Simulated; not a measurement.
# CuF2: which magnetic order is lowest

Does CuF2 prefer parallel or opposed moments?

Program: an electronic-structure code. Level of theory: PBEsol with U = 6 eV on Cu d; plane-wave spin-polarised DFT, collinear, default PAW files, self-consistent single point. Results are calculated unless marked as measured.

### 1. The starting structure

The structure is monoclinic, space group P2_1/c (No. 14). The conventional cell has a = 3.320 Å, b = 4.540 Å, c = 5.343 Å, α = 90.00°, β = 121.44°, γ = 90.00°. Nearest to Cu lie 6 F at 1.91 to 2.31 Å. F has 3 Cu at 1.91 to 2.31 Å nearest. Farther neighbours and most contacts between anions are not listed.

### 2. Run 1 (ferro ++)

The first start has every moment pointing the same way.

input.yaml

```yaml
crystal:
  lattice:
    - [3.32, 0.0, 0.0]
    - [0.0, 4.54, 0.0]
    - [-2.7868682953, 0.0, 4.5589330534]
  atoms:
    - { symbol: Cu, position: [0.0, 0.0, 0.0], spin: 1.0 }
    - { symbol: Cu, position: [0.0, 0.5, 0.5], spin: 1.0 }
    - { symbol: F, position: [0.256, 0.3, 0.3] }
    - { symbol: F, position: [0.744, 0.8, 0.2] }
    - { symbol: F, position: [0.744, 0.7, 0.7] }
    - { symbol: F, position: [0.256, 0.2, 0.8] }
magnetization:
  spin_polarized: true
kpoints:
  mp_grid: { grid: [8, 6, 6] }
hamiltonian:
  xc: pbesol
  hubbard: { sites: [{ species: Cu, l: d, u_eff: 6.0 }] }
scf:
  occupations: { method: fermi_dirac, width: 0.02 }
checkpoint:
  write: ground.run
  compress: false
  write_wavefunctions: false
  write_every: 100000
```

Run with:

```console
dft run input.yaml --threads 4 --pin off --max-ram 15360MiB --backend cpu --events-out ev --progress --plain --runs-dir out
```

Numbers of over 12 decimals in the logs are rounded to 6 here.

The program printed:

```text
Cu: projections on atomic orbitals take those of the free atom [Ne] 3s2 3p6 3d10 4s1, of charge +0.00 (hamiltonian.pseudopotentials.projection_atoms); the dataset's partial waves leave at most 2.0e-6 of an orbital's norm unspanned inside its sphere
F: projections on atomic orbitals take those of the free atom [He] 2s2 2p5, of charge +0.00 (hamiltonian.pseudopotentials.projection_atoms); the dataset's partial waves leave at most 1.6e-8 of an orbital's norm unspanned inside its sphere
Engine: dft, aarch64-unknown-linux-gnu
Pseudopotentials: kind: paw
Pseudopotential: Cu, paw, valence charge 19, recommended cutoff 420 eV (normal), Cu.paw
Pseudopotential: F, paw, valence charge 7, recommended cutoff 420 eV (normal), F.paw
Functional definition: PBEsol
  exchange = pbesol_x
  correlation = pbesol_c
Crystal: 6 atoms, lattice volume = 68.716 Å³
Basis set: ecut = 420 eV, 1353 PW (Γ)
Bands: 41, of which v1, the nominal top of the filled ones, is band 33 counted from 1 (32 counted from 0)
Symmetry: 4 space group operations
Space group: P21/c (ITA 14), of the structure as read, at distance tolerance 4.1e-5 Å
Magnetic group: BNS 14.75 (UNI 82), of the structure as read, at distance tolerance 4.1e-5 Å
k-points: 104 of 288
Non-local potential: Cu, projectors of the file, l = 0: 3, l = 1: 2, l = 2: 3, l = 3: 1
Non-local potential: F, projectors of the file, l = 0: 2, l = 1: 2, l = 2: 1
PAW form: soft (Blöchl's): semilocal exchange-correlation on the pseudo side does not see the compensation charge
PAW frozen core: Cu, regenerated for the run's functional, and the local potential with it (the file was generated under x = pbe(κ = 0.804, μ = 0.219515), c = pbe(β = 0.066725))
PAW frozen core: F, regenerated for the run's functional, and the local potential with it (the file was generated under x = pbe(κ = 0.804, μ = 0.219515), c = pbe(β = 0.066725))
PAW one-centre angular grid: Cu, 590 points (default); XC on 64 Gauss nodes
PAW one-centre angular grid: F, 110 points (default); XC on 64 Gauss nodes
Initial density: superposition of atomic densities (chi_scale 0.1, normalization cell, long waves kept (reshape's long-wave potential 0.01 eV rms))
Starting moments: Σ|m| = 2 μB on 2 of 6 sites
Initial wavefunctions: pseudopotential atomic-orbital guess
Functional: x = pbesol(κ = 0.804, μ = 0.123457), c = pbesol(β = 0.046)
SCF iter   1: F=—  HF=-16383.063474 eV  |F-HF|=—  |Δ(HF+E_count)|=         —  Δρ=2.12e-1 (↑8.73e-2 ↓2.12e-1)  dr2=4.11e1  dr2_m=4.13e0  M=0.353 μB ∫|m|=0.369 μB  β_m=0.30  ethr=3.10e-3  ⟨swp⟩=6.0  Hψ=32556  notcnv=0
preconditioner: auto → Kerker (q_TF=auto, 2.710 Å⁻¹)  [metal: Δε(μ)=0.006 eV  Ē_g=17.238 eV  σ=0.020 eV  W_gap=0.07  n_scr=22 (ndim 8)  ℏωp=31.7 eV  f_vac=0.126  D(μ)=7.44/eV (n_scr^D=102)]
spin=Collinear: Kerker preconditioning applied to the charge; magnetization (m = ρ↑ − ρ↓) channel mixes plain (no charge-response kernel on spin).
SCF iter   2: F=—  HF=-16374.262708 eV  |F-HF|=—  |Δ(HF+E_count)|=    8.80e0  Δρ=8.32e-2 (↑3.77e-2 ↓8.32e-2)  dr2=4.98e0  dr2_m=1.34e0  M=0.614 μB ∫|m|=0.631 μB  β_m=0.30  ethr=3.10e-3  ⟨swp⟩=3.1  Hψ=19154  notcnv=0  defer=555
SCF iter   3: F=—  HF=-16373.245304 eV  |F-HF|=—  |Δ(HF+E_count)|=    1.02e0  Δρ=3.20e-2 (↑3.04e-2 ↓3.20e-2)  dr2=6.01e-1  dr2_m=3.35e-1  M=0.877 μB ∫|m|=0.893 μB  β_m=0.30  ethr=3.10e-3  ⟨swp⟩=2.7  Hψ=14791  notcnv=0  defer=561
SCF iter   4: F=—  HF=-16373.552264 eV  |F-HF|=—  |Δ(HF+E_count)|=   3.07e-1  Δρ=1.48e-2 (↑1.48e-2 ↓1.46e-2)  dr2=1.21e-1  dr2_m=8.22e-2  M=1.267 μB ∫|m|=1.283 μB  β_m=1.00  ethr=9.11e-4  ⟨swp⟩=2.6  Hψ=18302  notcnv=0  defer=565
SCF iter   5: F=—  HF=-16374.063005 eV  |F-HF|=—  |Δ(HF+E_count)|=   5.11e-1  Δρ=3.49e-2 (↑1.25e-2 ↓3.49e-2)  dr2=4.19e-1  dr2_m=2.69e-1  M=1.748 μB ∫|m|=1.789 μB  β_m=1.00  ethr=1.84e-4  ⟨swp⟩=3.0  Hψ=16810  notcnv=0  defer=565
SCF iter   6: F=—  HF=-16374.378348 eV  |F-HF|=—  |Δ(HF+E_count)|=   3.15e-1  Δρ=2.63e-2 (↑9.56e-3 ↓2.63e-2)  dr2=4.12e-1  dr2_m=8.08e-2  M=1.997 μB ∫|m|=2.060 μB  β_m=1.00  ethr=1.84e-4  ⟨swp⟩=2.7  Hψ=16441  notcnv=0  defer=583
SCF iter   7: F=—  HF=-16374.660384 eV  |F-HF|=—  |Δ(HF+E_count)|=   2.82e-1  Δρ=1.27e-2 (↑9.05e-3 ↓1.27e-2)  dr2=1.70e-1  dr2_m=2.74e-3  M=2.000 μB ∫|m|=2.076 μB  β_m=1.00  ethr=1.84e-4  ⟨swp⟩=2.2  Hψ=13083  notcnv=0  defer=583
SCF iter   8: F=—  HF=-16374.895695 eV  |F-HF|=—  |Δ(HF+E_count)|=   2.35e-1  Δρ=7.63e-3 (↑4.48e-3 ↓7.63e-3)  dr2=6.48e-2  dr2_m=1.84e-3  M=2.000 μB ∫|m|=2.082 μB  β_m=0.30  ethr=1.84e-4  ⟨swp⟩=2.1  Hψ=13392  notcnv=0  defer=606
Mixer restart at iter 8: flushing history
spin-set hold released at iteration 8 (site moments contracting): the magnetisation degrees of freedom join the quasi-Newton model from the next iteration; the mixer history was flushed
SCF iter   9: F=—  HF=-16375.057704 eV  |F-HF|=—  |Δ(HF+E_count)|=   1.62e-1  Δρ=1.05e-2 (↑3.42e-3 ↓1.05e-2)  dr2=8.98e-2  dr2_m=8.81e-3  M=2.000 μB ∫|m|=2.088 μB  β_m=0.52  ethr=9.82e-5  ⟨swp⟩=2.0  Hψ=9078  notcnv=0  defer=606
[...]
SCF iter  14: F=—  HF=-16375.275808 eV  |F-HF|=—  |Δ(HF+E_count)|=   6.05e-6  Δρ=1.38e-4 (↑1.05e-4 ↓1.38e-4)  dr2=1.97e-5  dr2_m=1.43e-6  M=2.000 μB ∫|m|=2.087 μB  β_m=0.90  ethr=3.24e-7  ⟨swp⟩=2.0  Hψ=13101  notcnv=0  defer=626
SCF iter  15: F=—  HF=-16375.275829 eV  |F-HF|=—  |Δ(HF+E_count)|=   2.03e-5  Δρ=8.81e-5 (↑2.97e-5 ↓8.81e-5)  dr2=6.46e-6  dr2_m=8.61e-7  M=2.000 μB ∫|m|=2.087 μB  β_m=0.95  ethr=2.98e-8  ⟨swp⟩=2.1  Hψ=14440  notcnv=0  defer=626
SCF iter  16: F=—  HF=-16375.275848 eV  |F-HF|=—  |Δ(HF+E_count)|=   1.89e-5  Δρ=3.65e-5 (↑1.08e-5 ↓3.65e-5)  dr2=7.91e-7  dr2_m=1.54e-7  M=2.000 μB ∫|m|=2.087 μB  β_m=0.98  ethr=9.78e-9  ⟨swp⟩=2.0  Hψ=13751  notcnv=0  defer=626
SCF iter  17: F=—  HF=-16375.275850 eV  |F-HF|=—  |Δ(HF+E_count)|=   2.68e-6  Δρ=1.56e-5 (↑8.02e-6 ↓1.56e-5)  dr2=2.56e-7  dr2_m=2.90e-8  M=2.000 μB ∫|m|=2.087 μB  β_m=0.99  ethr=1.20e-9  ⟨swp⟩=2.0  Hψ=14754  notcnv=0  defer=626
SCF iter  18: F=-16375.275851 eV  HF=-16375.275851 eV  |F-HF|=7.68e-8  |Δ(HF+E_count)|=   6.75e-7  Δρ=8.56e-6 (↑3.31e-6 ↓8.56e-6)  dr2=6.02e-8  dr2_m=7.91e-9  M=2.000 μB ∫|m|=2.087 μB  ethr=1.52e-10  ⟨swp⟩=3.0  Hψ=22893  notcnv=0
SCF 1 converged in 18 iterations: F = -16375.275851 eV  dr2 = 6.02e-8
  greatest PAW one-centre occupation: 1.000 electrons in one spin orbital (limit 2), on the Cu atom at site 1 (counted from 0), in its partial waves of l = 0
Symmetry: 2 space group operations
k-points: 148 of 288
Initial density: read from a saved state, or passed on in memory by an earlier SCF of this step, an earlier step, the calling program or the single point that the run made first
Starting moments: Σ|m| = 2 μB on 2 of 6 sites; this step starts from the density that it was given
Initial wavefunctions: those read from a saved state, or passed on in memory by an earlier step or the calling program
iter 1 solved again at ethr=9.12e-11 eV; its pass at ethr=1.52e-6 eV (dr2=6.02e-8 eV) is discarded
SCF iter   1: F=—  HF=-16375.275851 eV  |F-HF|=—  |Δ(HF+E_count)|=         —  Δρ=8.56e-6 (↑3.30e-6 ↓8.56e-6)  dr2=6.02e-8  dr2_m=7.90e-9  M=2.000 μB ∫|m|=2.087 μB  ethr=9.12e-11  ⟨swp⟩=1.0  Hψ=56168  notcnv=0
preconditioner: auto → Resta (q_TF=auto, 2.710 Å⁻¹)  ε∞=4.6  [insulator: Δε(μ)=2.099 eV  Ē_g=16.661 eV  σ=0.020 eV  W_gap=1.00  n_scr=22 (ndim 8)  ℏωp=31.7 eV  f_vac=0.170  D(μ)=0.00/eV (n_scr^D=0)  ε∞_Penn≈4.6]
spin=Collinear: Resta preconditioning applied to the charge; magnetization (m = ρ↑ − ρ↓) channel mixes plain (no charge-response kernel on spin).
SCF iter   2: F=—  HF=-16375.264109 eV  |F-HF|=—  |Δ(HF+E_count)|=   1.17e-2  Δρ=3.70e-3 (↑2.03e-3 ↓3.70e-3)  dr2=1.36e-2  dr2_m=8.59e-4  M=2.000 μB ∫|m|=2.084 μB  ethr=1.52e-6  ⟨swp⟩=1.7  Hψ=49000  notcnv=0
SCF iter   3: F=—  HF=-16375.275868 eV  |F-HF|=—  |Δ(HF+E_count)|=   1.18e-2  Δρ=8.28e-4 (↑4.35e-4 ↓8.28e-4)  dr2=5.81e-4  dr2_m=4.08e-5  M=2.000 μB ∫|m|=2.088 μB  ethr=1.52e-6  ⟨swp⟩=1.1  Hψ=36071  notcnv=0
SCF iter   4: F=—  HF=-16375.275848 eV  |F-HF|=—  |Δ(HF+E_count)|=   1.96e-5  Δρ=1.16e-4 (↑4.48e-5 ↓1.16e-4)  dr2=1.25e-5  dr2_m=1.05e-6  M=2.000 μB ∫|m|=2.087 μB  ethr=1.46e-6  ⟨swp⟩=1.0  Hψ=25813  notcnv=0
an SCF along what the orbitals of the run's state read of its open shells (or to have them read: on a GPU, or by another smearing), with 2 of the crystal's symmetry operations given up (148 k-points in place of 104), reached no lower state that the run goes on to. This is no proof of a minimum
SCF converged after 18 iterations
Magnetization: 2.0000 μB (34.0000 up, 32.0000 down)
Absolute magnetization: 2.0527 μB (∫|ρ↑−ρ↓|, with the PAW one-centre terms)
Spin contamination: 0.0010 ħ² per cell (⟨S²⟩ above its minimum at these occupations)
Per-site moments (μB) at R_I (Å): [(0.788219, 0.786599), (0.788219, 0.786599), (0.092776, 0.786599), (0.092776, 0.786599), (0.092776, 0.786599), (0.092776, 0.786599)]
Free energy (F): -16375.275851 eV
Harris-Foulkes:  -16375.275851 eV  (|F-HF|=7.68e-8)
Internal energy: -16375.275851 eV  (E = F + TS)
E sigma→0 (E₀):  -16375.275851 eV
Fermi energy:    5.811958 eV
--- Per-component energies (eV) ---
  E_band       = -1256.564705
  E_kinetic    = 1410.556250
  E_local      = -12606.445020  (includes V_loc(G=0)·N_el)
  E_nonlocal   = 1077.286326
  E_hartree    = 5344.644799
  E_xc         = -486.229008
  E_vxc        = -628.070261  (∫ρ·V_xc dr)
  E_hubbard    = 1.313934  (on-site DFT+U / exact-exchange correction)
  E_vhub       = -52.469406  (the Hubbard potential's part of the band-sum identity)
  E_paw        = -4020.150464  (= ΣΔE_a)
  E_vpaw       = -1146.722015  (= ΣTr[D̂ρ^β])
  E_aug_tail   = 0.008706  (compensation charges beyond the density's cutoff)
  E_ewald      = -7096.843550
  E_core_change = 0.582175  (= ΣΔE_core)
  E_smearing   = -0.000000  (= −TS)
  E_closure    = 0.000000  (closes the sum)
  Σ components = -16375.275851   (vs F -16375.275851, Δ=0.00e0)
Occupation matrices written to <dir>
```

It took 46 s on 4 threads of Arm Neoverse V2, shared host; peak memory 2.3 GiB; 2.9 min of CPU time.

In the SCF lines HF is the Harris–Foulkes energy and dr2 the Hartree energy of the density residual, in eV; the loop may stop once dr2 is under the threshold and the program's other checks hold. Hψ counts applications of the Hamiltonian.

Site moment by atom:

```
atom  site moment (μB)
 Cu1             0.788
 Cu2             0.788
  F3             0.093
  F4             0.093
  F5             0.093
  F6             0.093
```

The run ends ferromagnetic, with moments up to 0.788 μB.

### 3. Order 2, typed as antiferro q=(0,1/2,1/2) +−+−

Wavevectors q are in fractions of the reciprocal vectors of the first cell as typed.

Now an order with opposed moments, at the same cutoff and smearing.

To compare like with like, the orbital state of the lowest run so far is carried over.

The cell is doubled to 12 atoms to hold this order.

input.yaml

```yaml
crystal:
  lattice:
    - [3.32, 0.0, 0.0]
    - [0.0, 9.08, 0.0]
    - [-2.7868682953, 4.54, 4.5589330534]
  atoms:
    - { symbol: Cu, position: [0.0, 0.0, 0.0], spin: 1.0 }
    - { symbol: Cu, position: [0.0, 0.5, 0.0], spin: -1.0 }
    - { symbol: Cu, position: [0.0, 0.0, 0.5], spin: 1.0 }
    - { symbol: Cu, position: [0.0, 0.5, 0.5], spin: -1.0 }
    - { symbol: F, position: [0.256, 0.0, 0.3] }
    - { symbol: F, position: [0.256, 0.5, 0.3] }
    - { symbol: F, position: [0.744, 0.3, 0.2] }
    - { symbol: F, position: [0.744, 0.8, 0.2] }
    - { symbol: F, position: [0.744, 0.0, 0.7] }
    - { symbol: F, position: [0.744, 0.5, 0.7] }
    - { symbol: F, position: [0.256, 0.7, 0.8] }
    - { symbol: F, position: [0.256, 0.2, 0.8] }
magnetization:
  spin_polarized: true
kpoints:
  mp_grid: { grid: [8, 3, 6] }
hamiltonian:
  xc: pbesol
  hubbard:
    occupation_matrices:
      a0_more:
        matrix:
          - [0.9964, -0.0002, 0.0009, -0.0001, 0.0005]
          - [-0.0002, 0.9943, 0.0004, -0.0005, -0.0024]
          - [0.0009, 0.0004, 0.9941, -0.0015, 0.0005]
          - [-0.0001, -0.0005, -0.0015, 0.9965, 0.0]
          - [0.0005, -0.0024, 0.0005, 0.0, 0.9943]
      a0_less:
        matrix:
          - [0.9585, 0.0603, 0.1258, 0.0657, 0.0659]
          - [0.0603, 0.8981, -0.1969, -0.1039, -0.1068]
          - [0.1258, -0.1969, 0.5854, -0.2151, -0.213]
          - [0.0657, -0.1039, -0.2151, 0.8846, -0.1119]
          - [0.0659, -0.1068, -0.213, -0.1119, 0.8808]
      a1_more:
        matrix:
          - [0.9964, -0.0002, -0.0009, -0.0001, -0.0005]
          - [-0.0002, 0.9943, -0.0004, -0.0005, 0.0024]
          - [-0.0009, -0.0004, 0.9941, 0.0015, 0.0005]
          - [-0.0001, -0.0005, 0.0015, 0.9965, 0.0]
          - [-0.0005, 0.0024, 0.0005, 0.0, 0.9943]
      a1_less:
        matrix:
          - [0.9585, 0.0603, -0.1258, 0.0657, -0.0659]
          - [0.0603, 0.8981, 0.1969, -0.1039, 0.1068]
          - [-0.1258, 0.1969, 0.5854, 0.2151, -0.213]
          - [0.0657, -0.1039, 0.2151, 0.8846, 0.1119]
          - [-0.0659, 0.1068, -0.213, 0.1119, 0.8808]
    sites:
      - { site: 0, l: d, u_eff: 6.0, starting_ns: [{ spin: up, occupation_matrix: a0_more }, { spin: down, occupation_matrix: a0_less }] }
      - { site: 1, l: d, u_eff: 6.0, starting_ns: [{ spin: up, occupation_matrix: a0_less }, { spin: down, occupation_matrix: a0_more }] }
      - { site: 2, l: d, u_eff: 6.0, starting_ns: [{ spin: up, occupation_matrix: a1_more }, { spin: down, occupation_matrix: a1_less }] }
      - { site: 3, l: d, u_eff: 6.0, starting_ns: [{ spin: up, occupation_matrix: a1_less }, { spin: down, occupation_matrix: a1_more }] }
scf:
  occupations: { method: fermi_dirac, width: 0.02 }
  lower_state_search: "off"
checkpoint:
  write: ground.run
  compress: false
  write_wavefunctions: false
  write_every: 100000
output:
  write_density: true
  write_potential: true
  elf: true
  volumetric_format: npy
```

The program printed:

```text
[...]
Crystal: 12 atoms, lattice volume = 137.432 Å³
Basis set: ecut = 420 eV, 2685 PW (Γ)
Bands: 82, of which v1, the nominal top of the filled ones, is band 66 counted from 1 (65 counted from 0)
Symmetry: 2 space group operations
[...]
k-points: 74 of 144
[...]
Starting moments: Σ|m| = 4 μB on 4 of 12 sites
Starting magnetic order: antiferromagnet; a translation exchanges its spin sublattices: spin-degenerate at every k-point
[...]
SCF iter   1: F=—  HF=-32761.003674 eV  |F-HF|=—  |Δ(HF+E_count)|=         —  Δρ=1.42e-1 (↑1.42e-1 ↓1.42e-1)  dr2=6.45e1  dr2_m=5.42e0  M=0.000 μB ∫|m|=2.007 μB  β_m=0.30  ethr=3.10e-3  ⟨swp⟩=6.0  Hψ=22622  notcnv=0  defer=17
[...]
SCF iter  16: F=-32750.604702 eV  HF=-32750.604702 eV  |F-HF|=2.30e-9  |Δ(HF+E_count)|=   3.39e-8  Δρ=3.78e-6 (↑3.78e-6 ↓3.78e-6)  dr2=3.18e-8  dr2_m=3.82e-9  M=0.000 μB ∫|m|=3.937 μB  ethr=7.58e-11  ⟨swp⟩=7.2  Hψ=24958  notcnv=0
SCF 1 converged in 16 iterations: F = -32750.604702 eV  dr2 = 3.18e-8
[...]
SCF converged after 16 iterations
Magnetization: 0.0000 μB (66.0000 up, 66.0000 down)
Absolute magnetization: 3.8777 μB (∫|ρ↑−ρ↓|, with the PAW one-centre terms)
[...]
Per-site moments (μB) at R_I (Å): [(0.775808, 0.786599), (-0.775808, 0.786599), (0.778496, 0.786599), (-0.778496, 0.786599), (0.088674, 0.786599), (-0.088674, 0.786599), (-0.000173392, 0.786599), (0.000173392, 0.786599), (0.088674, 0.786599), (-0.088674, 0.786599), (-0.000173392, 0.786599), (0.000173392, 0.786599)]
Free energy (F): -32750.604702 eV
[...]
Internal energy: -32750.604702 eV  (E = F + TS)
E sigma→0 (E₀):  -32750.604702 eV
Fermi energy:    5.857162 eV
[...]
--- Specified on-site occupations, and those of the state reported ---
  electrons in the specified blocks: 36.7320 specified, 36.7485 found
  site 2 (l=d) ↓: largest change of an orbital's occupation 0.0167; electrons 4.2074 specified, 4.2131 found; spectral distance 0.0048
  site 3 (l=d) ↑: largest change of an orbital's occupation 0.0167; electrons 4.2074 specified, 4.2131 found; spectral distance 0.0048
[...]
--- Band table (eV; the first three rows and the last of 148) ---
  k-point 0 ↑: bands = [... 62 lower, 3.9638, 4.1599, 4.2271, 4.4784, 7.1135, 7.7811, 9.2673, 13.1661, ... 12 higher]
  k-point 1 ↑: bands = [... 62 lower, 4.0141, 4.1385, 4.1913, 4.4364, 7.1932, 7.7650, 9.6593, 12.7116, ... 12 higher]
  k-point 2 ↑: bands = [... 62 lower, 4.0463, 4.1314, 4.1473, 4.3192, 7.3881, 7.7060, 10.6437, 12.1347, ... 12 higher]
  k-point 73 ↓: bands = [... 62 lower, 3.6176, 3.7090, 3.7984, 4.3225, 7.1452, 7.7371, 13.7092, 13.9935, ... 12 higher]
Occupation matrices written to <dir>
```

It took 20 s on 4 threads; peak memory 1.5 GiB; 78 s of CPU time.

Site moment by atom:

```
atom  site moment (μB)
 Cu1             0.776
 Cu2            -0.776
 Cu3             0.778
 Cu4            -0.778
  F5             0.089
  F6            -0.089
  F7             0.000
  F8             0.000
  F9             0.089
 F10            -0.089
 F11             0.000
 F12             0.000
```

The run ends antiferromagnetic, with moments up to 0.778 μB, 4.42 meV an atom below the first run in free energy.

(Part 1 of 3 ends here.)

[Logs and program files are shortened in this print: banners, set-up blocks, solver, clock and traceback lines can be left out without a mark of their own.]

[Logs are printed without paths, hosts, clocks, repeated set-up lines and the standing remarks that a program may print on its own settings, such as how far it seeks lower states.]

[Hosts, paths, dates, database ids (printed as entryN), source tags and the programs' standing remarks are cut or masked in the printed files.]

[Where a cell is said to come from a database of computed structures, the database is the Materials Project.]
